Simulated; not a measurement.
# SiC (F-43m): Cl_C, q = 0, part 2 of 2

How does the lattice of SiC (F-43m) respond to Cl_C at charge 0, and which states lie at the filling edge? The model is a cell of 54 host atoms with 1 C taken out and 1 Cl put in.

Plane-wave PAW DFT, r2SCAN; relaxation and single points of a defect supercell.

So far: Starting point; Relaxation, r2SCAN.

## Step 2: Relaxation, r2SCAN (continued)

Level of this step: plane-wave PAW DFT, r2SCAN; relaxation of all atoms of a defect supercell; PAW set soft_1.

Relaxation path:

```
step  energy less that of the first step (eV)  largest force component (eV/Å)
   1                                   0.0000                          6.6559
   2                                  -5.6958                          3.2697
   3                                  -8.4958                          1.7872
   4                                  -8.8701                          0.5751
   5                                  -8.8816                          0.4316
   6                                  -8.9704                          0.1153
   7                                  -8.9762                          0.0559
   8                                  -8.9779                          0.0322
   9                                  -8.9778                          0.0380
  10                                  -8.9788                          0.0071
```

Relaxation step 9 was tried and not accepted.

The atoms that moved most (Å, from the sites as typed, ahead of the random displacement, the mean shift of all atoms taken out):

```
atom      dx      dy      dz  length
Si27  -0.338  -0.338  -0.329   0.581
Si29   0.321   0.321  -0.311   0.550
Si33   0.188  -0.188   0.202   0.334
Si45  -0.188   0.188   0.202   0.334
 C26  -0.021  -0.021   0.041   0.051
 C22  -0.020   0.042  -0.017   0.049
 C10   0.042  -0.020  -0.017   0.049
 C30   0.021   0.021   0.039   0.049
```

The largest force component ends at 0.0071 eV/Å, within the tolerance of 0.02 eV/Å. The energy fell by 8.98 eV, counted from the randomly displaced start.

Neighbours of Cl28 at the end:

```
atom  distance (Å)
Si45         2.227
Si33         2.227
Si29         2.427
Si27         2.464
 C16         3.090
 C40         3.090
 C12         3.094
 C24         3.094
 C10         3.101
 C22         3.101
 C30         3.106
 C34         3.110
 C46         3.110
 C32         3.112
 C44         3.112
 C26         3.115
```

## Step 3: Single point on the relaxed structure

This run also reports how far each state near the gap is spread, and the spin density at the nuclei.

q0_M1.point/input.yaml

```yaml
crystal:
  checkpoint: "../q0_M1.relax.run"
  host: checkpoint
basis:
  ecutwfc: 500
  xc_grid: 2
hamiltonian:
  xc: r2scan
  pseudopotentials: { kind: paw, paw: { folder: soft_1 } }
kpoints:
  mp_grid: { grid: [2, 2, 2], shift: [0.5, 0.5, 0.5] }
magnetization:
  spin_polarized: true
  initial_magnetization: 1
  spin_locking: { lock_magnetization: hard }
scf:
  occupations: { method: fixed }
  max_iter: 100
output:
  forces: true
  eigenvalues: true
  charged_corrections:
    epsilon: 7.06
    static_epsilon: 10.43
    defect_position: [0.416667, 0.416667, 0.416667]
  eigenstates: { localisation: true }
  populations: true
  efg: {}
checkpoint:
  read: "../q0_M1.relax.run"
  write: "../q0_M1.point.run"
  compress: false
  write_wavefunctions: false
  write_every: 100000
```

Launch:

```
> dft run input.yaml --threads 4 --pin off --max-ram 7536MiB --backend cpu --events-out ev --progress --plain --runs-dir out
```

Numbers of over 12 decimals in the logs are rounded to 6 here.

Log:

```text
[...]
Warning: at least one further symmetry operation maps every atom of the structure, as the run holds it, onto an atom to within 4.43e-5 (fractional), and is not used: no operation is sought that the atoms, as the run holds them, miss by more than 2.00e-5, [...]
[...]
crystal.checkpoint: the structure is that of <dir>, a `relax` run, at its step 10: its result, under r2scan at a charge of 0 e; 54 atoms read, 0 with a starting moment; crystal.structure_sha256 for this input is
[...]
Crystal: 54 atoms, lattice volume = 558.142 Å³
Basis set: ecut = 500 eV, 14163 PW (Γ), exchange–correlation on 144×144×144 points (8 copies of the dense FFT grid, shifted against one another)
Bands: 164, of which v1, the nominal top of the filled ones, is band 110 counted from 1 (109 counted from 0)
Symmetry: 1 space group operations
[...]
k-points: 4 of 8 (time reversal used)
[...]
Stability of the state it starts from, as read at its close in the collinear treatment: not read, because the mixer in use, unlike msr1, does not test its closes by its own steps (another_mixer); its run was given moments
Starting moments: Σ|m| = 1 μB on 54 of 54 sites; this step starts from the density that it was given
[...]
SCF iter   1: F=—  HF=-24891.910641 eV  |F-HF|=—  |Δ(HF+E_count)|=         —  Δρ=2.28e-7 (↑2.28e-7 ↓2.24e-7)  dr2=9.15e-10  dr2_τ=3.76e-12  dr2_m=2.60e-12  M=1.000 μB ∫|m|=1.289 μB  β_m=1.20  ethr=1.33e-12  ⟨swp⟩=3.5  Hψ=3068  notcnv=0
[...]
SCF iter   2: F=-24891.910641 eV  HF=-24891.910641 eV  |F-HF|=2.80e-10  |Δ(HF+E_count)|=  2.55e-10  Δρ=1.72e-7 (↑1.70e-7 ↓1.72e-7)  dr2=5.51e-10  dr2_τ=1.87e-12  dr2_m=1.04e-13  M=1.000 μB ∫|m|=1.289 μB  ethr=1.00e-12  ⟨swp⟩=2.0  Hψ=1356  notcnv=0
SCF 1 converged in 2 iterations: F = -24891.910641 eV  dr2 = 5.51e-10
[...]
this state was not tested for a lower state beside it, because the mixer in use, unlike msr1, does not test its closes by its own steps (another_mixer; see scf.mixing.algorithm and scf.lower_state_search)
SCF converged after 2 iterations
Magnetization: 1.0000 μB (110.0000 up, 109.0000 down)
Absolute magnetization: 1.2926 μB (∫|ρ↑−ρ↓|, with the PAW one-centre terms)
[...]
Per-site moments (μB) at R_I (Å): [(0.000273635, 0.775315), (0.0043005, 0.773599), (0.00148476, 0.772316), [... 51 left out ...]
Free energy (F): -24891.910641 eV
[...]
Internal energy: -24891.910641 eV  (E = F + TS)
E sigma→0 (E₀):  -24891.910641 eV
Fermi energy:    11.784620 (↑ 11.784620, ↓ 11.551505) eV
[...]
--- Forces (eV/Å), atoms counted from 1 ---
  atom   1  Si     0.00001858    -0.00035475    -0.00269500
  atom   2  C     -0.00110979    -0.00099883    -0.00038110
  [... 7 atoms left out ...]
  atom  10  C     -0.00210246     0.00254201     0.00238039
  [... 1 atom left out ...]
  atom  12  C      0.00229024     0.00185390    -0.00263644
  [... 3 atoms left out ...]
  atom  16  C      0.00070531    -0.00073415     0.00129415
  [... 7 atoms left out ...]
  atom  24  C      0.00121561     0.00289254    -0.00265365
  [... 2 atoms left out ...]
  atom  27  Si     0.00029152    -0.00106924     0.00000646
  atom  28  Cl    -0.00130516    -0.00155596     0.00024716
  atom  29  Si     0.00172616     0.00165508    -0.00235729
  [... 3 atoms left out ...]
  atom  33  Si    -0.00114531    -0.00601346     0.00100406
  [... 6 atoms left out ...]
  atom  40  C     -0.00049315     0.00056708     0.00138770
  [... 4 atoms left out ...]
  atom  45  Si    -0.00708881    -0.00044753     0.00234831
  [... 9 atoms left out ...]
  max |Σ_I F_I| component: 2.78e-3 eV/Å
--- PAW observables at the nuclei: V_zz in 10²¹ V/m², potentials from the cell's mean, atoms counted from 1 ---
  [... 18 lines on atoms farther from the defect left out ...]
  atom  10  C  V_zz =    +0.582455   η = 0.2633   by run symmetry: allowed
            electrostatic potential = -418.783957 V   contact ρ = 865.695260 e/Å³   contact ρ_s (e/Å³): all electrons +0.103538, valence +0.118703
  [... 2 lines on atoms farther from the defect left out ...]
  atom  12  C  V_zz =    +0.597158   η = 0.2146   by run symmetry: allowed
[...]
atom  16  C  V_zz =    +0.436239   η = 0.6618   by run symmetry: allowed
[...]
atom  24  C  V_zz =    +0.597103   η = 0.2143   by run symmetry: allowed
[...]
atom  27  Si V_zz =    +5.323705   η = 0.0957   by run symmetry: allowed
[...]
atom  28  Cl V_zz =    -6.602730   η = 0.7639   by run symmetry: allowed
[...]
atom  29  Si V_zz =    +5.869044   η = 0.0730   by run symmetry: allowed
[...]
atom  33  Si V_zz =   +10.659155   η = 0.0478   by run symmetry: allowed
[...]
atom  40  C  V_zz =    +0.435721   η = 0.6632   by run symmetry: allowed
[...]
atom  45  Si V_zz =   +10.657679   η = 0.0477   by run symmetry: allowed
[...]
--- Band table (eV; the first three rows and the last of 8) ---
[...]
[... further k-points left out ...]
--- Löwdin populations: 54 sites ---
  site symbol       q [e]    m [muB]
     0     Si      2.9545     0.0008
     1      C      4.9798     0.0061
  [... 7 atoms left out ...]
     9      C      4.9819     0.0249
  [... 1 atom left out ...]
    11      C      4.9785     0.0229
  [... 3 atoms left out ...]
    15      C      4.9756     0.0025
  [... 7 atoms left out ...]
    23      C      4.9784     0.0229
  [... 2 atoms left out ...]
    26     Si      3.1119     0.2366
    27     Cl      6.9298     0.0221
    28     Si      3.1000     0.1879
  [... 3 atoms left out ...]
    32     Si      2.9595    -0.0225
  [... 6 atoms left out ...]
    39      C      4.9756     0.0025
  [... 4 atoms left out ...]
    44     Si      2.9595    -0.0225
  [... 9 atoms left out ...]
  spilling = 0.011690 (of n_electrons = 219.000000)
```

Run time: 20 s. Hardware: 4 threads of Intel Xeon 6975P-C (Granite Rapids), shared host; peak memory 2.8 GiB; 77 s of CPU time.

From eigenstates.tsv, first k-point; energies on the run's zero. The participation number counts the atoms that a state is spread over, of 54; bands count from 0.

```
spin  band  energy (eV)  occupation  participation  largest share on  share
down   103        8.707        1.00           35.3               C54   0.05
down   104        8.849        1.00           38.7                C2   0.04
down   105        8.867        1.00           39.0               C30   0.05
down   106        9.336        1.00           35.8               C18   0.04
down   107        9.339        1.00           35.5               C50   0.04
down   108       11.552        1.00           31.3              Si29   0.09
down   109       12.021        0.00           34.0              Si29   0.09
down   110       12.215        0.00           38.3              Si33   0.06
down   111       12.485        0.00           25.0              Si27   0.12
down   112       12.941        0.00           42.9              Cl28   0.05
down   113       13.008        0.00           40.8              Cl28   0.06
  up   104        8.833        1.00           38.7                C2   0.04
  up   105        8.845        1.00           39.5               C30   0.05
  up   106        9.316        1.00           35.6               C52   0.04
  up   107        9.322        1.00           35.4               C50   0.04
  up   108       10.928        1.00           23.2              Si27   0.12
  up   109       11.448        1.00           21.0              Si29   0.13
  up   110       12.231        0.00           39.6              Si33   0.06
  up   111       12.249        0.00           26.7              Si45   0.10
  up   112       12.884        0.00           43.8              Cl28   0.04
  up   113       12.996        0.00           41.1              Cl28   0.05
  up   114       13.067        0.00           46.6               Si1   0.04
```

Under r2SCAN at the first k-point of a 2×2×2 shifted mesh, the highest filled state is spin down, spread over 31 of 54 atoms, and the lowest empty one, 0.47 eV above it, is spin down, spread over 34 of 54 atoms.

Valence electrons by atom (Löwdin), nearest atoms first, with the excess over far atoms of the same element, which can also hold differences between inequivalent host sites (the log counts sites from 0):

```
atom  distance from the centre (Å)  electrons  excess
Cl28                          0.01      6.930       -
Si33                          2.22      2.960   0.000
Si45                          2.23      2.960   0.000
Si29                          2.43      3.100   0.140
Si27                          2.47      3.112   0.152
 C16                          3.09      4.976  -0.003
 C40                          3.09      4.976  -0.003
 C12                          3.10      4.978  -0.001
```

The largest moments in the atoms' spheres: Si27 0.05, Si29 0.04, C22 0.02, C10 0.02, C8 0.02, C20 0.02 μB.

Isotropic hyperfine couplings from the contact spin densities (Fermi contact term with core polarisation, no dipolar part), the largest:

```
atom  isotope  distance from the centre (Å)  contact spin density (e/Å³)  A (MHz)
Si27     29Si                          2.47                        0.538    -70.9
Si29     29Si                          2.43                        0.471    -62.0
  C8      13C                          5.33                        0.174     28.9
 C20      13C                          5.33                        0.173     28.9
 C26      13C                          3.11                        0.150     25.0
 C30      13C                          3.11                        0.147     24.6
Si25     29Si                          4.75                        0.163    -21.5
  C4      13C                          5.33                        0.117     19.5
 C32      13C                          3.10                        0.115     19.2
 C44      13C                          3.11                        0.115     19.2
```

From the caveats of place-levels on the r2SCAN run of this state at a 2×2×2 shifted mesh, each cut to its opening words:

- charge 0 (1 μB): a band-filling correction moves a carrier to the host's band edge, which changes its energy by -0.141 eV
- charge 0 (1 μB): its alignment with the host at atomic sites is doubtful: the mean over the far sites moves by -0.1016 eV from their farther parts to their nearer, more than [...]
- charge 0 (1 μB): flagged: stability check not made

## Step 4: Results

- charge: 0
- total moment: 1.00 μB, locked in the input
- energy gained in the first finished relaxation of this state as set up: 8.98 eV, from the randomly displaced start
- largest displacement from the ideal sites: 0.58 Å
- neighbours of Cl28: Si 2.23, Si 2.23, Si 2.43, Si 2.46, C 3.09, C 3.09, C 3.09, C 3.09, C 3.10, C 3.10, C 3.11, C 3.11, C 3.11, C 3.11 Å
- move of Cl28 off its site: 0.01 Å
- highest filled state at the first k-point: spin down, spread over 31 of 54 atoms
- lowest empty state at the first k-point: 0.47 eV above it, spin down, spread over 34 of 54 atoms

At charge 0 the cell relaxes by 8.98 eV from its start (a figure that depends in part on that start) in its first finished relaxation; after the last one (r2SCAN) atoms stand up to 0.58 Å from the ideal sites; at the first k-point the highest filled state is spread over 31 of 54 atoms and the lowest empty one lies 0.47 eV above it. place-levels (r2SCAN) holds charge 0 at 1 μB, and puts (+1/0) at 2.01 eV (with band filling) (no change of the lowest state) and (0/−1) at 1.97 eV (with band filling) (no change of the lowest state) above the valence top, with a gap of 1.71 eV. The energy fell by 8.979 eV from the randomly displaced start; against the sites as typed, Si27 ends farthest off, by 0.58 Å, once the mean shift is taken out. Under r2SCAN at a 2×2×2 shifted mesh, the place-levels run that reads this state adds a band-filling term of -0.14 eV, which it does where it finds carriers beyond a band edge of the host. Under r2SCAN the spin or a carrier reads as spread out; as far as it is, those hyperfine couplings shrink as the cell grows and aren't those of a centre alone. Limits: r2SCAN makes the gap too small and tends to spread out bound carriers.

[Logs are printed without paths, hosts, clocks, repeated set-up lines and the standing remarks that a program may print on its own settings, such as how far it seeks lower states.]

[Hosts, paths, dates, database ids (printed as entryN), source tags and the programs' standing remarks are cut or masked in the printed files.]

[A defect's name tells the site on which it was built; relaxed atoms can leave that site.]

[For some hosts the program warned that the k-mesh of the response run may be too coarse for force constants and the static dielectric constant; such warnings are not shown here.]
